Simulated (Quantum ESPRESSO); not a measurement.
**Angle-resolved view of monolayer T-HfS2, strain -2 %**

How far below the vacuum do the levels of monolayer T-HfS2, strain -2 % lie, and where along the normal do they sit? Spin–orbit coupling is left out of the bands unless a step names it.

Calculated with Quantum ESPRESSO 7.5; DFT, PBEsol, plane waves, ultrasoft GBRV pseudopotentials, scalar-relativistic.

### Step 1. Set-up

The cell holds 3 atoms: 2 S and 1 Hf. Cell: a = 3.567 Å, b = 3.567 Å, c = 17.859 Å, α = 90.0°, β = 90.0°, γ = 120.0°. It derives from HfS2. How the cell was made: sheets cut from a layered crystal; 1 sheet; biaxial strain (%): -2. Regions: L1, 1 atom (1 S); L2, 1 atom (1 Hf); L3, 1 atom (1 S). Vacuum lies along c.

### Step 2. Relaxing the atoms

Levels and vacuum steps follow bond lengths, so the atoms are relaxed first. A dispersion term is on.

The input, relax.in:

```
&control
  calculation = 'relax'
  prefix = 'pes'
  outdir = './tmp'
  pseudo_dir = './pp'
  tprnfor = .true.
  nstep = 45
  forc_conv_thr = 0.00117
/
&system
  ibrav = 0
  nat = 3
  ntyp = 2
  ecutwfc = 40.0
  ecutrho = 200.0
  occupations = 'smearing'
  nbnd = 20
  smearing = 'fd'
  degauss = 0.00147
  vdw_corr = 'dft-d3'
  dftd3_version = 4
/
&electrons
  conv_thr = 1.8e-08
  mixing_beta = 0.3
  electron_maxstep = 120
  mixing_mode = 'local-TF'
/
&ions
/
ATOMIC_SPECIES
S 32.0600 s_pbesol_v1.4.uspp.F.UPF
Hf 178.4900 hf_pbesol_v1.uspp.F.UPF
CELL_PARAMETERS angstrom
 3.566870896 0.000000000 0.000000000
 -1.783435448 3.089000808 0.000000000
 0.000000000 0.000000000 17.858806214
ATOMIC_POSITIONS crystal
S 0.333333333 0.666666667 0.580039119
Hf 0.000000000 0.000000000 0.500000000
S 0.666666667 0.333333333 0.419960881
K_POINTS automatic
6 6 1 0 0 0
```

Started as:

```sh
OMP_NUM_THREADS=1 mpirun -n 4 pw.x -nk 4 -in relax.in > relax.out
```

Log:

```text
Program PWSCF v.7.5 starts

     This program is part of the open-source Quantum ESPRESSO suite
     for quantum simulation of materials; please cite
         "P. Giannozzi et al., J. Phys.:Condens. Matter 21 395502 (2009);
         "P. Giannozzi et al., J. Phys.:Condens. Matter 29 465901 (2017);
         "P. Giannozzi et al., J. Chem. Phys. 152 154105 (2020);
          URL
     in publications or presentations arising from this work. More details at

     Parallel version (MPI & OpenMP), running on       4 processor cores
     Number of MPI processes:                 4
     Threads/MPI process:                     1

     MPI processes distributed on     1 nodes
     90155 MiB available memory on the printing compute node when the environment starts

     Current dimensions of program PWSCF are:
     Max number of different atomic species (ntypx) = 10
     Max number of k-points (npk) =  40000
     Max angular momentum in pseudopotentials (lmaxx) =  4
     Message from routine setup:
     using ibrav=0 with symmetry is DISCOURAGED, use correct ibrav instead

     K-points division:     npool     =       4
     Subspace diagonalization in iterative solution of the eigenvalue problem:
     a serial algorithm will be used

     G-vector sticks info
     --------------------
     sticks:   dense  smooth     PW     G-vecs:    dense   smooth      PW
     Sum         637     499    151                63511    45453    7557

     Using Slab Decomposition

     bravais-lattice index     =            0
     lattice parameter (alat)  =       6.7404  a.u.
     unit-cell volume          =    1327.8666 (a.u.)^3
     number of atoms/cell      =            3
     number of atomic types    =            2
     number of electrons       =        24.00
     number of Kohn-Sham states=           20
     kinetic-energy cutoff     =      40.0000  Ry
     charge density cutoff     =     200.0000  Ry
     scf convergence threshold =      1.8E-08
     mixing beta               =       0.3000
     number of iterations used =            8  local-TF  mixing
     energy convergence thresh.=      1.0E-04
     force convergence thresh. =      1.2E-03
     Exchange-correlation= SLA  PW   PSX  PSC
                           (   1   4  10   8   0   0   0)
     nstep                     =           45

     celldm(1)=   6.740409  celldm(2)=   0.000000  celldm(3)=   0.000000
     celldm(4)=   0.000000  celldm(5)=   0.000000  celldm(6)=   0.000000

     crystal axes: (cart. coord. in units of alat)
               a(1) = (   1.000000   0.000000   0.000000 )
               a(2) = (  -0.500000   0.866025   0.000000 )
               a(3) = (   0.000000   0.000000   5.006855 )

     reciprocal axes: (cart. coord. in units 2 pi/alat)
               b(1) = (  1.000000  0.577350 -0.000000 )
               b(2) = (  0.000000  1.154701  0.000000 )
               b(3) = (  0.000000 -0.000000  0.199726 )

     PseudoPot. # 1 for S  read from file:
     ./pp/s_pbesol_v1.4.uspp.F.UPF
     Pseudo is Ultrasoft + core correction, Zval =  6.0
     Generated by new atomic code, or converted to UPF format
     Using radial grid of  907 points,  6 beta functions with:
                l(1) =   0
                l(2) =   0
                l(3) =   1
                l(4) =   1
                l(5) =   2
                l(6) =   2
     Q(r) pseudized with  8 coefficients,  rinner =    1.300   1.300   1.300
                                                       1.300   1.300

     PseudoPot. # 2 for Hf read from file:
     ./pp/hf_pbesol_v1.uspp.F.UPF
     Pseudo is Ultrasoft + core correction, Zval = 12.0
     Generated by new atomic code, or converted to UPF format
     Using radial grid of  921 points,  8 beta functions with:
                l(1) =   0
                l(2) =   0
                l(3) =   0
                l(4) =   1
                l(5) =   1
                l(6) =   2
                l(7) =   2
                l(8) =   3
     Q(r) pseudized with  6 coefficients,  rinner =    1.200   1.200   1.200
                                                       1.200   1.200   1.200
                                                       1.200

     atomic species   valence    mass     pseudopotential
     S                 6.00    32.06000     S ( 1.00)
     Hf               12.00   178.49000     Hf( 1.00)

     12 Sym. Ops., with inversion, found

   Cartesian axes

     site n.     atom                  positions (alat units)
         1        S      tau(   1) = (  -0.0000000   0.5773503   2.9041719  )
         2        Hf     tau(   2) = (   0.0000000   0.0000000   2.5034276  )
         3        S      tau(   3) = (   0.5000000   0.2886751   2.1026833  )

     --------------------------------------------
     DFT-D3 Dispersion Correction (3-body terms):
     --------------------------------------------
       Reference C6 values for interpolation:

         atom   Coordination number   C6
         S          0.000           268.01
         S          0.995           261.99
         S          1.990           251.62
         Hf         0.000          2882.48
         Hf         1.925          1560.77
         Hf         3.884           841.95

       Values used:

         atom   Coordination number  R0_AB[au]  C6      C8
         S          3.221            3.128    251.62  12327.25
         Hf         9.604            4.011    841.95 170130.07
         S          3.221            3.128    251.62  12327.25

         Molecular C6 ( Ry / a.u.^6 ) =      3680.30

     number of k points=     7  Fermi-Dirac smearing, width (Ry)=  0.0015
                       cart. coord. in units 2pi/alat
        k(    1) = (   0.0000000   0.0000000   0.0000000), wk =   0.0555556
        k(    2) = (   0.0000000   0.1924501   0.0000000), wk =   0.3333333
        k(    3) = (   0.0000000   0.3849002   0.0000000), wk =   0.3333333
        k(    4) = (   0.0000000  -0.5773503   0.0000000), wk =   0.1666667
        k(    5) = (   0.1666667   0.2886751   0.0000000), wk =   0.3333333
        k(    6) = (   0.1666667   0.4811252   0.0000000), wk =   0.6666667
        k(    7) = (   0.3333333   0.5773503   0.0000000), wk =   0.1111111

     Dense  grid:    63511 G-vectors     FFT dimensions: (  32,  32, 160)

     Smooth grid:    45453 G-vectors     FFT dimensions: (  27,  27, 135)

     Estimated max dynamical RAM per process >     148.52 MB

     Estimated total dynamical RAM >     547.55 MB

     Check: negative core charge=   -0.000015

     Initial potential from superposition of free atoms

     starting charge      21.9999, renormalised to      24.0000

[...]
4.3144   6.2541   7.3341   7.5977

     the Fermi energy is    -1.1393 ev

!    total energy              =    -206.94728420 Ry
     estimated scf accuracy    <          3.3E-11 Ry
     smearing contrib. (-TS)   =      -0.00000000 Ry
     internal energy E=F+TS    =    -206.94728420 Ry

     The total energy is F=E-TS. E is the sum of the following terms:
     one-electron contribution =    -644.51089339 Ry
     hartree contribution      =     322.28928398 Ry
     xc contribution           =     -92.05873800 Ry
     ewald contribution        =     207.37485088 Ry
     DFT-D3 Dispersion         =      -0.04178767 Ry

     convergence has been achieved in  11 iterations

     negative rho (up, down):  1.118E-01 0.000E+00

     Forces acting on atoms (cartesian axes, Ry/au):

     atom    1 type  1   force =    -0.00000000   -0.00000000    0.00011841
     atom    2 type  2   force =     0.00000000    0.00000000    0.00000000
     atom    3 type  1   force =     0.00000000   -0.00000000   -0.00011841

     Total force =     0.000167     Total SCF correction =     0.000011
     Energy error            =      1.1E-04 Ry
     Gradient error          =      1.2E-04 Ry/Bohr

     number of scf cycles    =   4
     number of bfgs steps    =   3

     energy             old  =    -206.9471757917 Ry
     energy             new  =    -206.9472841984 Ry

     CASE: energy            _new < energy            _old

     new trust radius        =       0.0004515230 bohr
     new conv_thr            =       0.0000000002 Ry

ATOMIC_POSITIONS (crystal)
S                0.3333333330        0.6666666670        0.5813909401
Hf              -0.0000000000       -0.0000000000        0.5000000000
S                0.6666666670        0.3333333330        0.4186090599

     XML data file
     NEW-OLD atomic charge density approx. for the potential

     Check: negative core charge=   -0.000015

     negative rho (up, down):  1.118E-01 0.000E+00

     total cpu time spent up to now is       41.8 secs

     per-process dynamical memory:    62.6 Mb

     Self-consistent Calculation

     iteration #  1     ecut=    40.00 Ry     beta= 0.30
     Davidson diagonalization with overlap
     ethr =  1.00E-06,  avg # of iterations =  2.0

     Threshold (ethr) on eigenvalues was too large:
     Diagonalizing with lowered threshold

     Davidson diagonalization with overlap
     ethr =  1.19E-10,  avg # of iterations =  5.1

     negative rho (up, down):  1.118E-01 0.000E+00

     total cpu time spent up to now is       43.3 secs

     total energy              =    -206.94728426 Ry
     estimated scf accuracy    <       0.00000005 Ry

     iteration #  2     ecut=    40.00 Ry     beta= 0.30
     Davidson diagonalization with overlap
     ethr =  1.89E-10,  avg # of iterations =  1.0

     negative rho (up, down):  1.118E-01 0.000E+00

     total cpu time spent up to now is       44.2 secs

     total energy              =    -206.94728425 Ry
     estimated scf accuracy    <       0.00000002 Ry

     iteration #  3     ecut=    40.00 Ry     beta= 0.30
     Davidson diagonalization with overlap
     ethr =  1.04E-10,  avg # of iterations =  2.0

     negative rho (up, down):  1.118E-01 0.000E+00

     total cpu time spent up to now is       45.1 secs

     total energy              =    -206.94728426 Ry
     estimated scf accuracy    <          8.3E-10 Ry

     iteration #  4     ecut=    40.00 Ry     beta= 0.30
     Davidson diagonalization with overlap
     ethr =  3.47E-12,  avg # of iterations =  2.0

     negative rho (up, down):  1.118E-01 0.000E+00

     total cpu time spent up to now is       46.0 secs

     total energy              =    -206.94728426 Ry
     estimated scf accuracy    <          2.7E-10 Ry

     iteration #  5     ecut=    40.00 Ry     beta= 0.30
     Davidson diagonalization with overlap
     ethr =  1.14E-12,  avg # of iterations =  2.0

     negative rho (up, down):  1.118E-01 0.000E+00

     total cpu time spent up to now is       46.6 secs

     End of self-consistent calculation

          k = 0.0000 0.0000 0.0000 (  5635 PWs)   bands (ev):

[...]
3.7990   3.9971   4.0658   4.0658

          k = 0.0000 0.1925 0.0000 (  5666 PWs)   bands (ev):

[...]
3.8337   3.9861   4.3638   4.7755

          k = 0.0000 0.3849 0.0000 (  5676 PWs)   bands (ev):

[...]
4.3486   4.8883   5.2280   5.8231

          k = 0.0000-0.5774 0.0000 (  5698 PWs)   bands (ev):

   -63.4902 -32.3136 -32.1560 -32.1287 -13.5574 -12.9813  -6.7234  -4.9132
    -4.2238  -4.2139  -3.1226  -2.7660  -0.6504   2.5684   2.6969   4.3962
     4.6231   4.6731   5.9616   6.5513

          k = 0.1667 0.2887 0.0000 (  5661 PWs)   bands (ev):

   -63.4934 -32.2137 -32.1748 -32.1199 -13.8791 -13.3124  -5.2965  -5.2837
    -4.6159  -3.9044  -3.3916  -2.3797   0.6099   0.8642   2.4853   3.3366
     3.9627   4.7204   5.3244   5.7858

          k = 0.1667 0.4811 0.0000 (  5680 PWs)   bands (ev):

   -63.4902 -32.2827 -32.1616 -32.1550 -13.4237 -13.1375  -6.1942  -5.2018
    -4.3015  -4.0284  -3.7882  -3.0610   0.3366   1.8300   2.5908   3.7928
     5.1985   5.5294   6.0558   6.4161

          k = 0.3333 0.5774 0.0000 (  5661 PWs)   bands (ev):

   -63.4891 -32.2399 -32.2399 -32.1502 -13.1701 -13.1701  -5.6183  -5.3509
    -5.3509  -3.7177  -3.7177  -3.6239   1.1110   1.9048   1.9048   4.3141
     4.3141   6.2529   7.3344   7.5973

     the Fermi energy is    -1.1397 ev

!    total energy              =    -206.94728426 Ry
     estimated scf accuracy    <          7.5E-11 Ry
     smearing contrib. (-TS)   =      -0.00000000 Ry
     internal energy E=F+TS    =    -206.94728426 Ry

     The total energy is F=E-TS. E is the sum of the following terms:
     one-electron contribution =    -644.46792255 Ry
     hartree contribution      =     322.26760361 Ry
     xc contribution           =     -92.05841922 Ry
     ewald contribution        =     207.35324018 Ry
     DFT-D3 Dispersion         =      -0.04178628 Ry

     convergence has been achieved in   5 iterations

     negative rho (up, down):  1.118E-01 0.000E+00

     Forces acting on atoms (cartesian axes, Ry/au):

     atom    1 type  1   force =     0.00000000    0.00000000    0.00000593
     atom    2 type  2   force =     0.00000000   -0.00000000    0.00000000
     atom    3 type  1   force =     0.00000000    0.00000000   -0.00000593

     Total force =     0.000008     Total SCF correction =     0.000007
     SCF correction compared to forces is large: reduce conv_thr to get better values
     Energy error            =      5.7E-08 Ry
     Gradient error          =      5.9E-06 Ry/Bohr

     bfgs converged in   5 scf cycles and   4 bfgs steps
     (criteria: energy <  1.0E-04 Ry, force <  1.2E-03 Ry/Bohr)

     End of BFGS Geometry Optimization

     Final energy             =    -206.9472842557 Ry

     File ./tmp/pes.bfgs deleted, as requested
Begin final coordinates

ATOMIC_POSITIONS (crystal)
S                0.3333333330        0.6666666670        0.5813909401
Hf              -0.0000000000       -0.0000000000        0.5000000000
S                0.6666666670        0.3333333330        0.4186090599
End final coordinates

     XML data file, charge density, pseudopotentials, collected wavefunctions

     Called by init_run:

     Called by electrons:

     Called by c_bands:

     Called by *egterg:

     Called by h_psi:
                                        0.00s GPU  (     370 calls)

     General routines

     Parallel routines

=------------------------------------------------------------------------------=
   JOB DONE.
=------------------------------------------------------------------------------=
Note: The following floating-point exceptions are signalling: IEEE_UNDERFLOW_FLAG
Note: The following floating-point exceptions are signalling: IEEE_UNDERFLOW_FLAG
Note: The following floating-point exceptions are signalling: IEEE_UNDERFLOW_FLAG
Note: The following floating-point exceptions are signalling: IEEE_UNDERFLOW_FLAG
```

Run time: 47 s. Hardware: 4 MPI ranks of Arm Neoverse V2, shared host; 3.2 min of CPU time.

Relaxation path:

```
step  energy less that of the first step (eV)  largest force (eV/Å)
   1                                   0.0000                0.3097
   2                                  -0.0034                0.2272
   3                                  -0.0060                0.1371
   4                                  -0.0075                0.0030
   5                                  -0.0075                0.0002
```

The atoms that moved most (Å):

```
atom     dx     dy      dz  length
  S3  0.000  0.000  -0.024   0.024
  S1  0.000  0.000   0.024   0.024
```

The relaxed structure:

```
CELL_PARAMETERS angstrom
3.56687 0.00000 0.00000
-1.78344 3.08900 0.00000
0.00000 0.00000 17.85880
ATOMIC_POSITIONS crystal
S 0.33333 0.66667 0.58139
Hf 0.00000 0.00000 0.50000
S 0.66667 0.33333 0.41861
```

A gap read on the k-mesh alone can miss the band edges.

This step gave:

```
free energy       : -2815.6612 eV
Fermi energy      : -1.140 eV
gap on the k-mesh : 1.039 eV
```

The relaxation ends 2.5 meV an atom lower, with a largest force of 1.5e-4 eV/Å.

[end of part 1 of 4]

[Logs are printed without paths, hosts, clocks, repeated set-up lines and the standing remarks that a program may print on its own settings, such as how far it seeks lower states.]

[Hosts, paths, dates, database ids (printed as entryN), source tags and the programs' standing remarks are cut or masked in the printed files.]

[Maps of the electrostatic potential energy from the unnamed code leave out the sawtooth potential of an applied field or a dipole correction, so their vacuum need not be flat; work functions include it.]
